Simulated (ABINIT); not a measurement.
# AlP (F-43m): changed settings of a GW run in ABINIT

Aim: change inputs of a GW run on AlP (F-43m) and see what moves.

Calculated with ABINIT 10.8.3; PBE and many-body steps on it, plane waves.

**1. The starting structure**

The structure is cubic, space group F-43m (No. 216). The conventional cell has a = 5.473 Å, b = 5.473 Å, c = 5.473 Å, α = 90.00°, β = 90.00°, γ = 90.00°. Nearest to Al lie 4 P at 2.37 Å. Nearest to P lie 4 Al at 2.37 Å. Farther neighbours are not listed.

The cell and positions are those that the Materials Project relaxed with its own functionals (PBE, PBE+U or r2SCAN), kept fixed.

**2. Screening, 6×6×6 mesh, 350 bands, screening to 304.8 eV**

This step: ABINIT 10.8.3; RPA screening on PBE, plane waves, norm-conserving pseudopotentials.

The RPA dielectric matrix is built and inverted for each q.

run.abi reads:

```
acell 3*1.0 Angstrom
rprim 
  -0.000000000000 2.736483713000 2.736483713000
  2.736483713000 -0.000000000000 2.736483713000
  2.736483713000 2.736483713000 -0.000000000000
ntypat 2
znucl 13 15
natom 2
typat 1 2
xred 
  0.000000000000 0.000000000000 0.000000000000
  0.750000000000 0.750000000000 0.750000000000
pp_dirpath "pseudos"
pseudos "Al.upf, P.upf"
ecut 18
ngkpt 6 6 6
nshiftk 1
shiftk 0 0 0
kptopt 1
chksymbreak 0
istwfk *1
occopt 1
irdwfk 1
optdriver 3
nband 350
ecuteps 11.2
inclvkb 2
awtr 1
symchi 1
indata_prefix "in"
outdata_prefix "out"
tmpdata_prefix "tmp"
```

Launch:

```console
> OMP_NUM_THREADS=1 mpirun -n 4 abinit run.abi > log
```

Output:

```text
.Version 10.8.3 of ABINIT. v10.8.2 released Aug 2026.

 Symmetries : space group F-4 3 m (#216); Bravais cF (face-center cubic)
[... echo of the input left out ...]
== DATASET  1 ==================================================================
-   mpi_nproc: 4, omp_nthreads: 1 (-1 if OMP is not activated)

--- !DatasetInfo
iteration_state: {dtset: 1, }
dimensions: {natom: 2, nkpt: 16, mband: 350, nsppol: 1, nspinor: 1, nspden: 1, mpw: 1018, }
cutoff_energies: {ecut:  18.0, pawecutdg:  -1.0, }
electrons: {nelect:   8.00000000E+00, charge:   0.00000000E+00, occopt:   1.00000000E+00, tsmear:   1.00000000E-02, }

 SCREENING: Calculation of the susceptibility and dielectric matrices

 Based on a program developped by R.W. Godby, V. Olevano, G. Onida, and L. Reining.
 Incorporated in ABINIT by V. Olevano, G.-M. Rignanese, and M. Torrent.
.Using double precision arithmetic ; gwpc =  8

[... cell and pseudopotentials left out ...]
--------------------------------------------------------------------------------

 ==== K-mesh for the wavefunctions ====
 Number of points in the irreducible wedge :    16
[... list of points left out ...]
 Together with 24 symmetry operations and time-reversal symmetry
 yields   216 points in the full Brillouin Zone.

 ==== Q-mesh for the screening function ====
 Number of points in the irreducible wedge :    16
[... list of points left out ...]
 Together with 24 symmetry operations and time-reversal symmetry
 yields   216 points in the full Brillouin Zone.

 setmesh: FFT mesh size selected  =    25x   25x   25
          total number of points  =        15625

 vcoul_init : cutoff-mode = AUXILIARY_FUNCTION
 q-points for optical limit:   1
     1)      0.000010    0.000020    0.000030

- screening: taking advantage of time-reversal symmetry
- Maximum band index for partially occupied states nbvw = 4
- Remaining bands to be divided among processors   nbcw = 346
- Number of bands treated by each node ~86

 Number of electrons calculated from density =    8.0000; Expected =    8.0000
 average of density, n =  0.028926
 r_s =    2.0209
 omega_plasma =   16.4058 [eV]

 calculating chi0 at frequencies [eV] :
  1    0.000000E+00    0.000000E+00
  2    0.000000E+00    1.640582E+01

--------------------------------------------------------------------------------
  q-point number  1        q = ( 0.000000, 0.000000, 0.000000) [r.l.u.]
--------------------------------------------------------------------------------
[... chi0 elements left out ...]
 For q-point:  0.000010 0.000020 0.000030
  dielectric constant =   8.3297
  dielectric constant without local fields =   9.5865

  Average fulfillment of the sum rule on Im[epsilon] for q-point    1 :     95.02  [%]
[... wings left out ...]
  q-point number  2        q = ( 0.166667, 0.000000, 0.000000) [r.l.u.]
--------------------------------------------------------------------------------
[... chi0 elements left out ...]
  Average fulfillment of the sum rule on Im[epsilon] for q-point    2 :     95.20  [%]

 [... 14 further q-points ...]
```

The job ended after 6.4 min (4 MPI ranks of Arm Neoverse V2, shared host; peak memory 2.2 GiB).

This step gave:

- ε∞ with local fields, on this mesh, along the program's q direction: 8.330
- the same without local fields: 9.586
- plasma frequency: 16.41 eV
- plane waves in the screening matrix: 531

Local fields lower ε∞ by 13 %.

**3. Base**

The self-energy is evaluated for the states that the input lists, and the levels follow from it, in one-shot runs by the linearised quasiparticle equation.

This step: G0W0 on PBE, plane waves, norm-conserving pseudopotentials.

Changes to run.abi since step 2:

```diff
@@ -23,8 +23,17 @@
 irdwfk 1
-optdriver 3
+optdriver 4
 nband 350
+gwcalctyp 0
+ecutsigx 18
+symsigma 1
+nkptgw 2
+kptgw 
+  0.0000000000 0.0000000000 0.0000000000
+  0.5000000000 0.5000000000 0.0000000000
+bdgw 
+  2 8
+  3 6
 ecuteps 11.2
-inclvkb 2
-awtr 1
-symchi 1
+irdscr 1
+ppmodel 1
 indata_prefix "in"
```

Output:

```text
.Version 10.8.3 of ABINIT. v10.8.2 released Aug 2026.

 Symmetries : space group F-4 3 m (#216); Bravais cF (face-center cubic)
[... echo of the input left out ...]
== DATASET  1 ==================================================================
-   mpi_nproc: 4, omp_nthreads: 1 (-1 if OMP is not activated)

--- !DatasetInfo
iteration_state: {dtset: 1, }
dimensions: {natom: 2, nkpt: 16, mband: 350, nsppol: 1, nspinor: 1, nspden: 1, mpw: 1018, }
cutoff_energies: {ecut:  18.0, pawecutdg:  -1.0, }
electrons: {nelect:   8.00000000E+00, charge:   0.00000000E+00, occopt:   1.00000000E+00, tsmear:   1.00000000E-02, }

 SIGMA: Calculation of the GW corrections

 Based on a program developped by R.W. Godby, V. Olevano, G. Onida, and L. Reining.
 Incorporated in ABINIT by V. Olevano, G.-M. Rignanese, and M. Torrent.
.Using double precision arithmetic ; gwpc =  8

[... cell and pseudopotentials left out ...]
--------------------------------------------------------------------------------

 ==== K-mesh for the wavefunctions ====
 Number of points in the irreducible wedge :    16
[... list of points left out ...]
 Together with 24 symmetry operations and time-reversal symmetry
 yields   216 points in the full Brillouin Zone.

 ==== Q-mesh for screening function ====
 Number of points in the irreducible wedge :    16
[... list of points left out ...]
 Together with 24 symmetry operations and time-reversal symmetry
 yields   216 points in the full Brillouin Zone.

 vcoul_init : cutoff-mode = AUXILIARY_FUNCTION
 q-points for optical limit:   1
     1)      0.000010    0.000020    0.000030
 setmesh: FFT mesh size selected  =    27x   27x   27
          total number of points  =        19683

 Number of electrons calculated from density =    8.0000; Expected =    8.0000
 average of density, n =  0.028926
 r_s =    2.0209
 omega_plasma =   16.4058 [eV]

 === KS Band Gaps ===
  >>>> For spin  1
   Minimum direct gap =   3.2230 [eV], located at k-point      :   0.0000  0.0000  0.0000
   Fundamental gap    =   1.5875 [eV], Top of valence bands at :   0.0000  0.0000  0.0000
                                       Bottom of conduction at :   0.5000  0.5000  0.0000
 SIGMA fundamental parameters:
 PLASMON POLE MODEL  1
 number of plane-waves for SigmaX                  965
 number of plane-waves for SigmaC and W            531
 number of plane-waves for wavefunctions           965
 number of bands                                   350
 number of independent spin polarizations            1
 number of spinorial components                      1
 number of k-points in IBZ                          16
 number of q-points in IBZ                          16
 number of symmetry operations                      24
 number of k-points in BZ                          216
 number of q-points in BZ                          216
 number of frequencies for dSigma/dE                 9
 frequency step for dSigma/dE [eV]                0.25
 number of omega for Sigma on real axis              0
 max omega for Sigma on real axis  [eV]           0.00
 zcut for avoiding poles [eV]                     0.10

 EPSILON^-1 parameters (SCR file):
 dimension of the eps^-1 matrix on file            531
 dimension of the eps^-1 matrix used               531
 number of plane-waves for wavefunctions           965
 number of bands                                   350
 number of q-points in IBZ                          16
 number of frequencies                               2
 number of real frequencies                          1
 number of imag frequencies                          1

 matrix elements of self-energy operator (all in [eV])

 Perturbative Calculation

--- !SelfEnergy_ee
iteration_state: {dtset: 1, }
kpoint     : [   0.000,    0.000,    0.000, ]
spin       : 1
KS_gap     :    3.223
QP_gap     :    4.135
Delta_QP_KS:    0.912
data: !SigmaeeData |
     Band     E0 <VxcDFT>   SigX SigC(E0)      Z dSigC/dE  Sig(E)    E-E0       E
        2   3.774 -11.875 -14.037   1.050   0.764  -0.309 -12.724  -0.850   2.925
        3   3.774 -11.875 -14.037   1.050   0.764  -0.309 -12.724  -0.850   2.925
        4   3.774 -11.875 -14.037   1.050   0.764  -0.309 -12.724  -0.850   2.925
        5   6.997 -10.060  -5.680  -4.300   0.778  -0.285  -9.997   0.063   7.060
        6   8.322  -9.522  -4.977  -4.356   0.775  -0.290  -9.376   0.146   8.469
        7   8.322  -9.522  -4.977  -4.356   0.775  -0.290  -9.376   0.146   8.469
        8   8.322  -9.522  -4.977  -4.356   0.775  -0.290  -9.376   0.146   8.469

--- !SelfEnergy_ee
iteration_state: {dtset: 1, }
kpoint     : [   0.500,    0.500,    0.000, ]
spin       : 1
KS_gap     :    3.678
QP_gap     :    4.604
Delta_QP_KS:    0.926
data: !SigmaeeData |
     Band     E0 <VxcDFT>   SigX SigC(E0)      Z dSigC/dE  Sig(E)    E-E0       E
        3   1.684 -10.943 -13.997   1.814   0.753  -0.328 -11.876  -0.934   0.750
        4   1.684 -10.943 -13.997   1.814   0.753  -0.328 -11.876  -0.934   0.750
        5   5.362  -8.272  -4.607  -3.675   0.793  -0.261  -8.280  -0.008   5.354
        6   6.246  -8.990  -5.063  -3.794   0.789  -0.267  -8.885   0.105   6.351

== END DATASET(S) ==============================================================
================================================================================

 -outvars: echo values of variables after computation  --------
           etotal      0.0000000000E+00
            nband         350
             nkpt          16
          spgroup         216
 [... the other variables as echoed above ...]

 Calculation completed.
```

It took 3.6 min on 4 MPI ranks; peak memory 2.8 GiB.

Numbers from this step:

* G0W0 gap on the points computed: 2.429 eV
* starting gap on the mesh: 1.587 eV
* k of the valence top: 0, 0, 0
* k of the conduction bottom: 0.5, 0.5, 0
* Z at the valence top: 0.764
* Z at the conduction bottom: 0.793
* least direct G0W0 gap on the computed points: 4.135 eV

The gap on the mesh goes from 1.59 eV to 2.43 eV, a correction of +0.84 eV.

**4. Coulomb singularity**

Changes to run.abi since step 3:

```diff
@@ -38,2 +38,3 @@
 ppmodel 1
+gw_icutcoul 7
 indata_prefix "in"
```

Output:

```text
.Version 10.8.3 of ABINIT. v10.8.2 released Aug 2026.

 Symmetries : space group F-4 3 m (#216); Bravais cF (face-center cubic)
[... echo of the input left out ...]
== DATASET  1 ==================================================================
-   mpi_nproc: 4, omp_nthreads: 1 (-1 if OMP is not activated)

--- !DatasetInfo
iteration_state: {dtset: 1, }
dimensions: {natom: 2, nkpt: 16, mband: 350, nsppol: 1, nspinor: 1, nspden: 1, mpw: 1018, }
cutoff_energies: {ecut:  18.0, pawecutdg:  -1.0, }
electrons: {nelect:   8.00000000E+00, charge:   0.00000000E+00, occopt:   1.00000000E+00, tsmear:   1.00000000E-02, }

 SIGMA: Calculation of the GW corrections

 Based on a program developped by R.W. Godby, V. Olevano, G. Onida, and L. Reining.
 Incorporated in ABINIT by V. Olevano, G.-M. Rignanese, and M. Torrent.
.Using double precision arithmetic ; gwpc =  8

[... cell and pseudopotentials left out ...]
--------------------------------------------------------------------------------

 ==== K-mesh for the wavefunctions ====
 Number of points in the irreducible wedge :    16
[... list of points left out ...]
 Together with 24 symmetry operations and time-reversal symmetry
 yields   216 points in the full Brillouin Zone.

 ==== Q-mesh for screening function ====
 Number of points in the irreducible wedge :    16
[... list of points left out ...]
 Together with 24 symmetry operations and time-reversal symmetry
 yields   216 points in the full Brillouin Zone.

 vcoul_init : cutoff-mode = AUX_GB
 q-points for optical limit:   1
     1)      0.000010    0.000020    0.000030
 setmesh: FFT mesh size selected  =    27x   27x   27
          total number of points  =        19683

 Number of electrons calculated from density =    8.0000; Expected =    8.0000
[...]
number of omega for Sigma on real axis              0
 max omega for Sigma on real axis  [eV]           0.00
 zcut for avoiding poles [eV]                     0.10

 EPSILON^-1 parameters (SCR file):
 dimension of the eps^-1 matrix on file            531
 dimension of the eps^-1 matrix used               531
 number of plane-waves for wavefunctions           965
 number of bands                                   350
 number of q-points in IBZ                          16
 number of frequencies                               2
 number of real frequencies                          1
 number of imag frequencies                          1

 matrix elements of self-energy operator (all in [eV])

 Perturbative Calculation

--- !SelfEnergy_ee
iteration_state: {dtset: 1, }
kpoint     : [   0.000,    0.000,    0.000, ]
spin       : 1
KS_gap     :    3.223
QP_gap     :    4.134
Delta_QP_KS:    0.911
data: !SigmaeeData |
     Band     E0 <VxcDFT>   SigX SigC(E0)      Z dSigC/dE  Sig(E)    E-E0       E
        2   3.774 -11.875 -14.018   1.042   0.764  -0.309 -12.716  -0.842   2.932
        3   3.774 -11.875 -14.018   1.042   0.764  -0.309 -12.716  -0.842   2.932
        4   3.774 -11.875 -14.018   1.042   0.764  -0.309 -12.716  -0.842   2.932
[...]
--- !SelfEnergy_ee
iteration_state: {dtset: 1, }
kpoint     : [   0.500,    0.500,    0.000, ]
spin       : 1
KS_gap     :    3.678
QP_gap     :    4.603
Delta_QP_KS:    0.925
data: !SigmaeeData |
     Band     E0 <VxcDFT>   SigX SigC(E0)      Z dSigC/dE  Sig(E)    E-E0       E
[...]
5   5.362  -8.272  -4.607  -3.667   0.793  -0.261  -8.273  -0.001   5.361
        6   6.246  -8.990  -5.063  -3.785   0.789  -0.267  -8.879   0.111   6.357

== END DATASET(S) ==============================================================
================================================================================

 -outvars: echo values of variables after computation  --------
           etotal      0.0000000000E+00
            nband         350
             nkpt          16
          spgroup         216
 [... the other variables as echoed above ...]

 Calculation completed.
```

It took 3.6 min on 4 MPI ranks; peak memory 2.8 GiB.

Numbers from this step:

- G0W0 gap on the points computed: 2.429 eV
- starting gap on the mesh: 1.587 eV
- k of the valence top: 0, 0, 0
- k of the conduction bottom: 0.5, 0.5, 0
- Z at the valence top: 0.764
- Z at the conduction bottom: 0.793
- least direct G0W0 gap on the computed points: 4.135 eV

Against G0W0 in ABINIT (6×6×6 mesh, 350 bands, screening to 304.8 eV, Godby-Needs plasmon pole), the gap moves by +0.000 eV.

**5. The runs together**

Times are wall times on 4 MPI ranks of Arm Neoverse V2, shared host, good to a factor of about two. A run's time includes the screening step that it read.

```csv
run,mesh,bands,screening cutoff (eV),DFT gap (eV),gap on the mesh (eV),direct (eV),ε∞ used,time
base,6×6×6,350,304.8,1.587,2.429,4.135,8.33,10 min
Coulomb singularity,6×6×6,350,304.8,1.587,2.429,4.135,8.33,10 min
```

**6. Outcome**

```json
{
  "base": "2.429 eV",
  "Coulomb singularity": "2.429 eV",
  "known limits": "not at the basis limit"
}
```

**Reading.** Coulomb singularity: no change against base (keys changed: gw_icutcoul). Bands and cutoff are finite, so the gap is not at the basis limit. The miss can reach some tenths of an eV and take either sign; the mesh is an error of its own. In the G0W0 runs levels were corrected at 2 k points alone, so a gap called «on the mesh» is the least over those, and an edge elsewhere would be missed.

[Paths, hosts, dates, memory and timing lines, banners, echoed tables and standing remarks are left out of the program output.]

[Logs are printed without paths, hosts, clocks, repeated set-up lines and the standing remarks that a program may print on its own settings, such as how far it seeks lower states.]

[Runs of the session that timed out or met a known fault of the program may be left out.]

[Hosts, paths, dates, database ids (printed as entryN), source tags and the programs' standing remarks are cut or masked in the printed files.]

[G0W0 gaps are taken among the corrected bands and points alone; a level outside them can change the order at an edge.]

[Where the unnamed code stands beside ABINIT at settings called matched, ABINIT's density can come from a denser mesh and the files from another edition; pairs whose starting gaps differed by over 0.03 eV were left out, so agreement reads better than it is.]
